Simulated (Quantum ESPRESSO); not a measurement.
**CaF2 (Fluorite): functionals and potentials for phonons**

Aim: how far do the phonons of CaF2 (Fluorite) hang on the functional and the potentials?

Program: Quantum ESPRESSO 7.5. Level of theory: DFT LDA, scalar-relativistic, plane waves, PseudoDojo norm-conserving pseudopotentials. Results are calculated unless marked as measured.

The experiments to compare with:

For CaF2, fluorite (Bridgman-grown crystal machined into a cylinder, 81 K), “Microwave characterisation of CaF2 at cryogenic temperatures using a dielectric resonator technique” (2012, arxiv:1209.0110) gives, by TE011 dielectric resonator: static dielectric constant (real relative permittivity at 29.25 GHz, 81 K) 6.505 ± 0.026 [Microwave value at 29.25 GHz; uncertainty dominated by sample dimensions].

This is a report of a sequence of runs, with most program output left out.

**1. The starting structure**

Symmetry: Fm-3m, No. 225, cubic system. The conventional cell has a = 5.462 Å, b = 5.462 Å, c = 5.462 Å, α = 90.00°, β = 90.00°, γ = 90.00°. Nearest to Ca lie 8 F at 2.37 Å. Nearest to F lie 4 Ca at 2.37 Å. Farther neighbours and most contacts between anions are not listed.

**2. A first look**

A cheap run with smearing and empty bands tells whether the crystal has a gap, which decides between fixed occupations and smearing later on.

Input file probe.in:

```
&CONTROL
  calculation = 'scf'
  prefix      = 'x'
  outdir      = './tmp'
  pseudo_dir  = './pseudo'
  tprnfor     = .true.
  tstress     = .true.
  verbosity   = 'high'
/
&SYSTEM
  ibrav       = 2
  celldm(1)   = 10.32168409
  nat         = 3
  ntyp        = 2
  ecutwfc     = 84.0
  occupations = 'smearing'
  smearing    = 'gaussian'
  degauss     = 0.01
/
&ELECTRONS
  conv_thr         = 1.0d-07
  mixing_beta      = 0.7
  electron_maxstep = 100
/
ATOMIC_SPECIES
 Ca     40.0780  Ca.upf
 F      18.9984  F.upf
ATOMIC_POSITIONS crystal
 Ca     0.000000000   0.000000000   0.000000000
 F      0.750000000   0.750000000   0.750000000
 F      0.250000000   0.250000000   0.250000000
K_POINTS automatic
 6 6 6 0 0 0
```

Command:

```
OMP_NUM_THREADS=1 mpirun -n 4 pw.x -nk 4 -in probe.in > probe.out
```

It took 3.4 s on 4 MPI ranks of Intel Xeon 6975P-C (Granite Rapids), shared host; 12 s of CPU time.

Read from the output:

- volume per atom: 13.58 Å³
- pressure: -6.745 GPa
- gap on the k-mesh: 6.947 eV

A gap of 6.9 eV opens on this mesh, so the crystal is taken as an insulator; the start stands at -6.7 GPa.

**3. Relaxing the cell and atoms**

The relaxation runs at a cutoff a fifth above that of the response, since stress converges more slowly with the basis than frequencies do. Forces and stress are brought to rest with tight thresholds.

Input file relax.in:

```
&CONTROL
  calculation   = 'vc-relax'
  prefix        = 'x'
  outdir        = './tmp'
  pseudo_dir    = './pseudo'
  tprnfor       = .true.
  tstress       = .true.
  forc_conv_thr = 2.0d-05
  etot_conv_thr = 1.0d-07
  nstep         = 40
/
&SYSTEM
  ibrav       = 2
  celldm(1)   = 10.32168409
  nat         = 3
  ntyp        = 2
  ecutwfc     = 101
  occupations = 'fixed'
  nbnd        = 14
/
&ELECTRONS
  conv_thr         = 1.0d-11
  mixing_beta      = 0.7
  electron_maxstep = 100
/
&IONS
/
&CELL
  press_conv_thr = 0.2
/
ATOMIC_SPECIES
 Ca     40.0780  Ca.upf
 F      18.9984  F.upf
ATOMIC_POSITIONS crystal
 Ca     0.000000000   0.000000000   0.000000000
 F      0.750000000   0.750000000   0.750000000
 F      0.250000000   0.250000000   0.250000000
K_POINTS automatic
 6 6 6 0 0 0
```

Command:

```
OMP_NUM_THREADS=1 mpirun -n 4 pw.x -nk 4 -in relax.in > relax.out
```

Elapsed: 19 s, on 4 MPI ranks.

The steps of the relaxation:

| step | energy less that of the first step (eV) | largest force (eV/Å) | pressure (GPa) | volume (Å³) |
| --- | --- | --- | --- | --- |
| 1 | 0.0000 | 0.0000 | -6.71 | 40.74 |
| 2 | -0.0467 | 0.0000 | -4.09 | 39.36 |
| 3 | -0.0689 | 0.0000 | 0.72 | 37.39 |
| 4 | -0.0695 | 0.0000 | -0.06 | 37.67 |
| 5 | -0.0695 | 0.0000 | 0.00 | 37.65 |
| 6 | -0.0695 | 0.0000 | 0.00 | 37.65 |
| 7 | -0.0693 | 0.0000 | -0.01 | 37.65 |

| conventional cell, symmetrised | before | after | change |
| --- | --- | --- | --- |
| a (Å) | 5.462 | 5.320 | -2.6 % |
| b (Å) | 5.462 | 5.320 | -2.6 % |
| c (Å) | 5.462 | 5.320 | -2.6 % |
| volume (Å³/atom) | 13.58 | 12.55 | -7.6 % |

Final coordinates:

```
CELL_PARAMETERS angstrom
-2.66021 0.00000 2.66021
0.00000 2.66021 2.66021
-2.66021 2.66021 0.00000
ATOMIC_POSITIONS crystal
Ca 0.00000 0.00000 0.00000
F 0.75000 0.75000 0.75000
F 0.25000 0.25000 0.25000
```

The last row of the table of steps is pw.x's closing run on a basis chosen anew for the final cell, so its energy can jump.

This step gave:

```
volume per atom   : 12.55 Å³
pressure          : -0.008 GPa
gap on the k-mesh : 7.427 eV
```

The volume changes by -7.6 % from the cell with which this run began.

**4. Ground state**

Perturbation theory inherits every error of the wavefunctions, so the threshold is set near the limit of the arithmetic. With a gap, occupations are fixed, which also allows the response to an electric field.

Input file scf.in:

```
&CONTROL
  calculation = 'scf'
  prefix      = 'x'
  outdir      = './tmp'
  pseudo_dir  = './pseudo'
  tprnfor     = .true.
  tstress     = .true.
/
&SYSTEM
  ibrav       = 2
  celldm(1)   = 10.05414028
  nat         = 3
  ntyp        = 2
  ecutwfc     = 84.0
  occupations = 'fixed'
  nbnd        = 14
/
&ELECTRONS
  conv_thr         = 1.0d-12
  mixing_beta      = 0.7
  electron_maxstep = 100
/
ATOMIC_SPECIES
 Ca     40.0780  Ca.upf
 F      18.9984  F.upf
ATOMIC_POSITIONS crystal
 Ca     0.000000000   0.000000000   0.000000000
 F      0.750000000   0.750000000   0.750000000
 F      0.250000000   0.250000000   0.250000000
K_POINTS automatic
 8 8 8 0 0 0
```

Command:

```
OMP_NUM_THREADS=1 mpirun -n 4 pw.x -nk 4 -in scf.in > scf.out
```

The job ended after 7.2 s (4 MPI ranks).

This step gave:

- pressure: -0.01100 GPa

The cell stands at -0.011 GPa, close enough for phonons.

**5. Linear response at Γ**

At q = 0 one unit cell holds all displacements; symmetry groups them into irreducible representations that are solved one by one. The response to a field gives ε∞ and the Born charges, which polar modes need.

Input file ph.in:

```
phonons
&INPUTPH
  prefix = 'x'
  outdir = './tmp'
  fildyn = 'g.dyn'
  tr2_ph = 1.0d-18
  epsil  = .true.
/
0.000000000000 0.000000000000 0.000000000000
```

Command:

```
OMP_NUM_THREADS=1 mpirun -n 4 ph.x -nk 4 -in ph.in > ph.out
```

The job ended after 2 min (4 MPI ranks).

This step gave:

| Item | Value |
| --- | --- |
| miss of the charge sum rule | 5.00e-4 e |
| largest acoustic frequency at the zone centre before the sum rule | -2.52 cm⁻¹ |
| highest optical zone-centre mode (no LO-TO term) | 339.6 cm⁻¹ |
| lowest optical zone-centre mode | 278.8 cm⁻¹ |
| mean high-frequency dielectric constant | 2.365 |
| largest Born charge in size (third of the trace) | 2.382 e |

Born charge (rows field, columns displacement), before the sum rule (e), principal values of the symmetric part by kind of site:

| atom | atoms with these values | low | middle | high | mean |
| --- | --- | --- | --- | --- | --- |
| Ca1 | 1 | 2.38 | 2.38 | 2.38 | 2.38 |
| F2 | 2 | -1.19 | -1.19 | -1.19 | -1.19 |

In full for F2:

```
-1.19  0.00  0.00
 0.00 -1.19  0.00
 0.00  0.00 -1.19
```

High-frequency dielectric tensor:

```
2.36 0.00 0.00
0.00 2.36 0.00
0.00 0.00 2.36
```

The acoustic modes at Γ come out as far as 2.5 cm⁻¹ from zero, where they should vanish, a small numerical error; the Born charges miss their sum rule by 5.0e-4 e, which is good.

**6. Zone-centre analysis**

A rigid shift of the crystal must cost nothing, but grids and finite bases break this; the acoustic sum rule is imposed before the matrix is diagonalised again. With Born charges the intensities follow, and the static dielectric tensor.

Input file dynmat.in:

```
&INPUT
  fildyn = 'g.dyn'
  asr    = 'simple'
  fileig = 'dynmat.eig'
  lperm  = .true.
/
```

Command:

```
dynmat.x -in dynmat.in > dynmat.out
```

Elapsed: 0.65 s, on 1 thread.

This step gave:

```
mean static dielectric constant : 7.254
```

Unit eigenvectors of the mass-weighted matrix after the sum rule; no LO-TO term. Modes at Γ, with each element's share of the kinetic energy:

| mode | frequency (cm⁻¹) | symmetry | Ca % | F % |
| --- | --- | --- | --- | --- |
| 1 | 0.0 | acoustic | 51 | 49 |
| 2 | 0.0 | acoustic | 51 | 49 |
| 3 | 0.0 | acoustic | 51 | 49 |
| 4 | 278.8 | T1u | 49 | 51 |
| 5 | 278.8 | T1u | 49 | 51 |
| 6 | 278.8 | T1u | 49 | 51 |
| 7 | 339.6 | T2g | 0 | 100 |
| 8 | 339.6 | T2g | 0 | 100 |
| 9 | 339.6 | T2g | 0 | 100 |

Displacements in mode 6 (278.8 cm⁻¹), the largest set to 1:
```
Ca1  0.13 -0.06  0.95
F2  -0.14  0.06 -1.00
F3  -0.14  0.06 -1.00
```

Displacements in mode 8 (339.6 cm⁻¹), the largest set to 1:
```
Ca1  0.00  0.00  0.00
F2  -0.04  0.24  1.00
F3   0.04 -0.24 -1.00
```

Degenerate modes summed, no LO-TO term. Lines of the infrared spectrum (strongest = 100):

| position (cm⁻¹) | lines merged | label | IR intensity, relative |
| --- | --- | --- | --- |
| 279 | 3 | T1u | 100 |
| 340 | 3 | T2g | 0.0 |

Static dielectric tensor (ions relaxed, fixed cell):

```
7.25 0.00 0.00
0.00 7.25 0.00
0.00 0.00 7.25
```

The rule moves no optical mode by more than 0.1 cm⁻¹.

**7. Modes along a direction of q (1 0 0)**

A longitudinal polar mode sets up a macroscopic field that stiffens it; the term hangs on the direction from which q goes to zero.

Input file dynmat.in:

```
&INPUT
  fildyn = 'g.dyn'
  asr    = 'simple'
  fileig = 'dynmat.eig'
  q(1)   = 1.0
  q(2)   = 0.0
  q(3)   = 0.0
/
```

Command:

```
dynmat.x -in dynmat.in > dynmat.out
```

Wall time 0.64 s (1 thread).

Read from the output:

- highest mode moved by the LO-TO term: 488.4 cm⁻¹

Zone-centre frequencies as printed; negative means imaginary. Modes:

| mode | frequency (cm⁻¹) |
| --- | --- |
| 1 | 0 |
| 2 | 0 |
| 3 | 0 |
| 4 | 278.8 |
| 5 | 278.8 |
| 6 | 339.6 |
| 7 | 339.6 |
| 8 | 339.6 |
| 9 | 488.4 |

The field moves one mode, from 279 to 488 cm⁻¹; the others stay.

**8. Relaxing the cell and atoms, PBE, PseudoDojo NC**

Each level has its own equilibrium cell, and frequencies belong to that cell.

The potential files change with the level, under the same file names as before.

This step: DFT PBE, scalar-relativistic, plane waves, PseudoDojo norm-conserving pseudopotentials (Quantum ESPRESSO 7.5).

relax.in, as its differences from that of step 3:

```diff
@@ -13,3 +13,3 @@
   ibrav       = 2
-  celldm(1)   = 10.32168409
+  celldm(1)   = 10.05414028
   nat         = 3
```

Command:

```
OMP_NUM_THREADS=1 mpirun -n 4 pw.x -nk 4 -in relax.in > relax.out
```

The job ended after 21 s (4 MPI ranks).

Step by step:

| step | energy less that of the first step (eV) | largest force (eV/Å) | pressure (GPa) | volume (Å³) |
| --- | --- | --- | --- | --- |
| 1 | 0.0000 | 0.0000 | 9.95 | 37.65 |
| 2 | -0.0861 | 0.0000 | 4.49 | 39.59 |
| 3 | -0.1133 | 0.0000 | 0.64 | 41.35 |
| 4 | -0.1139 | 0.0000 | 0.05 | 41.65 |
| 5 | -0.1139 | 0.0000 | 0.00 | 41.68 |
| 6 | -0.1139 | 0.0000 | 0.00 | 41.68 |
| 7 | -0.1142 | 0.0000 | 0.00 | 41.68 |

| conventional cell, symmetrised | before | after | change |
| --- | --- | --- | --- |
| a (Å) | 5.320 | 5.504 | +3.4 % |
| b (Å) | 5.320 | 5.504 | +3.4 % |
| c (Å) | 5.320 | 5.504 | +3.4 % |
| volume (Å³/atom) | 12.55 | 13.89 | +10.7 % |

Final coordinates:

```
Ca F
1.0
    -2.75187    0.00000    2.75187
     0.00000    2.75187    2.75187
    -2.75187    2.75187    0.00000
Ca F
1 2
Direct
  0.00000 0.00000 0.00000
  0.75000 0.75000 0.75000
  0.25000 0.25000 0.25000
```

Numbers from this step:

- volume per atom: 13.89 Å³
- pressure: 0.003000 GPa
- gap on the k-mesh: 7.195 eV

The volume changes by +10.7 % from the cell with which this run began.

**9. Self-consistent run for the response, PBE, PseudoDojo NC**

scf.in, as its differences from that of step 4:

```diff
@@ -10,3 +10,3 @@
   ibrav       = 2
-  celldm(1)   = 10.05414028
+  celldm(1)   = 10.40056431
   nat         = 3
```

Command:

```
OMP_NUM_THREADS=1 mpirun -n 4 pw.x -nk 4 -in scf.in > scf.out
```

The job ended after 7.9 s (4 MPI ranks).

Read from the output:

```
pressure : 0.001 GPa
```

**10. Zone-centre response, PBE, PseudoDojo NC**

It starts from a fresh copy of the ground state of step 9.

ph.in is that of step 5.

Command:

```
OMP_NUM_THREADS=1 mpirun -n 4 ph.x -nk 4 -in ph.in > ph.out
```

The job ended after 2.3 min (4 MPI ranks; 9.1 min of CPU time).

Numbers from this step:

| Property | Result |
| --- | --- |
| miss of the charge sum rule | 4.80e-4 e |
| largest acoustic frequency at the zone centre before the sum rule | 4.92 cm⁻¹ |
| highest optical zone-centre mode (no LO-TO term) | 306.6 cm⁻¹ |
| lowest optical zone-centre mode | 229.4 cm⁻¹ |
| mean high-frequency dielectric constant | 2.258 |
| largest Born charge in size (third of the trace) | 2.365 e |

Born charge (rows field, columns displacement), before the sum rule (e), principal values of the symmetric part by kind of site:

| atom | atoms with these values | low | middle | high | mean |
| --- | --- | --- | --- | --- | --- |
| Ca1 | 1 | 2.37 | 2.37 | 2.37 | 2.37 |
| F2 | 2 | -1.18 | -1.18 | -1.18 | -1.18 |

In full for Ca1:

```
2.37 0.00 0.00
0.00 2.37 0.00
0.00 0.00 2.37
```

The acoustic modes at Γ come out as far as 4.9 cm⁻¹ from zero, where they should vanish, a small numerical error; the Born charges miss their sum rule by 4.8e-4 e, which is good.

**11. Zone-centre analysis, PBE, PseudoDojo NC**

Input file dynmat.in:

```
&INPUT
  fildyn = 'g.dyn'
  asr    = 'simple'
  fileig = 'dynmat.eig'
  lperm  = .true.
/
```

Command:

```
dynmat.x -in dynmat.in > dynmat.out
```

It took 0.66 s on 1 thread.

Read from the output:

- highest optical zone-centre mode (no LO-TO term): 306.5 cm⁻¹
- lowest optical zone-centre mode: 229.3 cm⁻¹
- mean static dielectric constant: 8.694

Unit eigenvectors of the mass-weighted matrix after the sum rule; no LO-TO term. The modes at Γ (shares of kinetic energy by element, %):

| mode | frequency (cm⁻¹) | symmetry | Ca % | F % |
| --- | --- | --- | --- | --- |
| 1 | 0.0 | acoustic | 51 | 49 |
| 2 | 0.0 | acoustic | 51 | 49 |
| 3 | 0.0 | acoustic | 51 | 49 |
| 4 | 229.4 | T1u | 49 | 51 |
| 5 | 229.4 | T1u | 49 | 51 |
| 6 | 229.4 | T1u | 49 | 51 |
| 7 | 306.5 | T2g | 0 | 100 |
| 8 | 306.5 | T2g | 0 | 100 |
| 9 | 306.5 | T2g | 0 | 100 |

Displacements in mode 4 (229.4 cm⁻¹), the largest set to 1:
```
Ca1  0.15  0.95  0.20
F2  -0.15 -1.00 -0.21
F3  -0.15 -1.00 -0.21
```

Displacements in mode 9 (306.5 cm⁻¹), the largest set to 1:
```
Ca1  0.00  0.00  0.00
F2  -0.03  0.16  1.00
F3   0.03 -0.16 -1.00
```

With PBE and PseudoDojo NC the highest optical mode lies at 307 cm⁻¹, -9.7 % from the first level, in a cell 10.7 % larger.

**12. Check by a frozen phonon, PBE, PseudoDojo NC**

The atoms are moved along one mode, by 0.015 Å at most in any Cartesian component, and the restoring forces give its frequency without the response code: a check of the response kernel of this functional.

Input file frozen.in:

```
&CONTROL
  calculation = 'scf'
  prefix      = 'x'
  outdir      = './tmp'
  pseudo_dir  = './pseudo'
  tprnfor     = .true.
/
&SYSTEM
  ibrav       = 2
  celldm(1)   = 10.40056431
  nat         = 3
  ntyp        = 2
  ecutwfc     = 84.0
  occupations = 'fixed'
  nbnd        = 14
/
&ELECTRONS
  conv_thr         = 1.0d-11
  mixing_beta      = 0.7
  electron_maxstep = 100
/
ATOMIC_SPECIES
 Ca     40.0780  Ca.upf
 F      18.9984  F.upf
ATOMIC_POSITIONS crystal
 Ca     0.000000000   0.000000000   0.000000000
 F      0.752363019   0.753087818   0.747786159
 F      0.247636981   0.246912182   0.252213841
K_POINTS automatic
 8 8 8 0 0 0
```

Command:

```
OMP_NUM_THREADS=1 mpirun -n 4 pw.x -nk 4 -in frozen.in > frozen.out
```

It took 46 s on 4 MPI ranks.

Read from the output:

| Quantity | Value |
| --- | --- |
| gap on the k-mesh | 7.192 eV |
| frequency from the forces | 306.7 cm⁻¹ |
| frequency from linear response | 306.5 cm⁻¹ |

The forces give 306.7 cm⁻¹ against 306.5 cm⁻¹ from linear response after the sum rule.

**13. Check by a frozen phonon, PBE, PseudoDojo NC**

frozen.in, as its differences from that of step 12:

```diff
@@ -25,5 +25,5 @@
 ATOMIC_POSITIONS crystal
- Ca     0.000000000   0.000000000   0.000000000
- F      0.752363019   0.753087818   0.747786159
- F      0.247636981   0.246912182   0.252213841
+ Ca    -0.002427636   0.003533056   0.001635532
+ F      0.752560191   0.746273759   0.748275404
+ F      0.252560191   0.246273759   0.248275404
 K_POINTS automatic
```

Run time: 53 s. Hardware: 4 MPI ranks.

Read from the output:

```yaml
gap_on_the_k_mesh: 7.193 eV
frequency_from_the_forces: 229.5 cm⁻¹
frequency_from_linear_response: 229.4 cm⁻¹
```

The forces give 229.5 cm⁻¹ against 229.4 cm⁻¹ from linear response after the sum rule.

**14. Relaxing the cell and atoms, optB88-vdW, GBRV ultrasoft**

The potential files change with the level, under the same file names as before; they were made for another functional, which input_dft overrides.

This step: DFT optB88-vdW, scalar-relativistic, plane waves, GBRV ultrasoft pseudopotentials (Quantum ESPRESSO 7.5).

relax.in, as its differences from that of step 8:

```diff
@@ -16,3 +16,5 @@
   ntyp        = 2
-  ecutwfc     = 101
+  ecutwfc     = 54
+  ecutrho     = 324.0
+  input_dft   = 'vdw-df-obk8'
   occupations = 'fixed'
```

Command:

```
OMP_NUM_THREADS=1 mpirun -n 4 pw.x -nk 4 -in relax.in > relax.out
```

Elapsed: 35 s, on 4 MPI ranks; 2.3 min of CPU time.

The steps of the relaxation:

| step | energy less that of the first step (eV) | largest force (eV/Å) | pressure (GPa) | volume (Å³) |
| --- | --- | --- | --- | --- |
| 1 | 0.0000 | 0.0000 | 7.95 | 37.65 |
| 2 | -0.0546 | 0.0000 | 3.51 | 39.20 |
| 3 | -0.0702 | 0.0000 | 0.41 | 40.51 |
| 4 | -0.0705 | 0.0000 | 0.03 | 40.69 |
| 5 | -0.0705 | 0.0000 | 0.00 | 40.70 |
| 6 | -0.0709 | 0.0000 | 0.00 | 40.70 |

| conventional cell, symmetrised | before | after | change |
| --- | --- | --- | --- |
| a (Å) | 5.320 | 5.460 | +2.6 % |
| b (Å) | 5.320 | 5.460 | +2.6 % |
| c (Å) | 5.320 | 5.460 | +2.6 % |
| volume (Å³/atom) | 12.55 | 13.57 | +8.1 % |

The relaxed structure:

```cif
data_structure
_symmetry_space_group_name_H-M 'P 1'
_symmetry_Int_Tables_number 1
_cell_length_a 3.8611
_cell_length_b 3.8611
_cell_length_c 3.8611
_cell_angle_alpha 60.000
_cell_angle_beta 60.000
_cell_angle_gamma 60.000
_cell_volume 40.70
loop_
_atom_site_label
_atom_site_type_symbol
_atom_site_fract_x
_atom_site_fract_y
_atom_site_fract_z
_atom_site_occupancy
Ca1 Ca 0.00000 0.00000 0.00000 1
F2 F 0.75000 0.75000 0.75000 1
F3 F 0.25000 0.25000 0.25000 1
```

Numbers from this step:

```yaml
volume_per_atom: 13.57 Å³
pressure: 0.004 GPa
gap_on_the_k_mesh: 7.225 eV
```

The volume changes by +8.1 % from the cell with which this run began.

**15. Self-consistent run for the response, optB88-vdW, GBRV ultrasoft**

scf.in, as its differences from that of step 9:

```diff
@@ -10,6 +10,8 @@
   ibrav       = 2
-  celldm(1)   = 10.40056431
+  celldm(1)   = 10.31866666
   nat         = 3
   ntyp        = 2
-  ecutwfc     = 84.0
+  ecutwfc     = 45.0
+  ecutrho     = 270.0
+  input_dft   = 'vdw-df-obk8'
   occupations = 'fixed'
```

Command:

```
OMP_NUM_THREADS=1 mpirun -n 4 pw.x -nk 4 -in scf.in > scf.out
```

Elapsed: 20 s, on 4 MPI ranks.

Numbers from this step:

```yaml
pressure: -0.018 GPa
```

**16. Linear response at Γ, optB88-vdW, GBRV ultrasoft**

It starts from a fresh copy of the ground state of step 15.

ph.in is that of step 10.

Command:

```
OMP_NUM_THREADS=1 mpirun -n 4 ph.x -nk 4 -in ph.in > ph.out
```

It took 93 s on 4 MPI ranks; 6.2 min of CPU time.

Read from the output:

| Property | Result |
| --- | --- |
| miss of the charge sum rule | 4.00e-5 e |
| largest acoustic frequency at the zone centre before the sum rule | 11.1 cm⁻¹ |
| highest optical zone-centre mode (no LO-TO term) | 324.3 cm⁻¹ |
| lowest optical zone-centre mode | 255.0 cm⁻¹ |
| mean high-frequency dielectric constant | 2.268 |
| largest Born charge in size (third of the trace) | 2.357 e |

Born charge (rows field, columns displacement), before the sum rule (e), principal values of the symmetric part by kind of site:

| atom | atoms with these values | low | middle | high | mean |
| --- | --- | --- | --- | --- | --- |
| Ca1 | 1 | 2.36 | 2.36 | 2.36 | 2.36 |
| F2 | 2 | -1.18 | -1.18 | -1.18 | -1.18 |

In full for Ca1:

```
2.36 0.00 0.00
0.00 2.36 0.00
0.00 0.00 2.36
```

The acoustic modes at Γ come out as far as 11.1 cm⁻¹ from zero, where they should vanish, a sizeable error of basis and grid or of the response kernel of this functional; the Born charges miss their sum rule by 4.0e-5 e, which is good.

[end of part 1 of 2]

[Host names and launcher messages were left out of these logs when they were recorded.]

[Logs are printed without paths, hosts, clocks, repeated set-up lines and the standing remarks that a program may print on its own settings, such as how far it seeks lower states.]

[Hosts, paths, dates, database ids (printed as entryN), source tags and the programs' standing remarks are cut or masked in the printed files.]
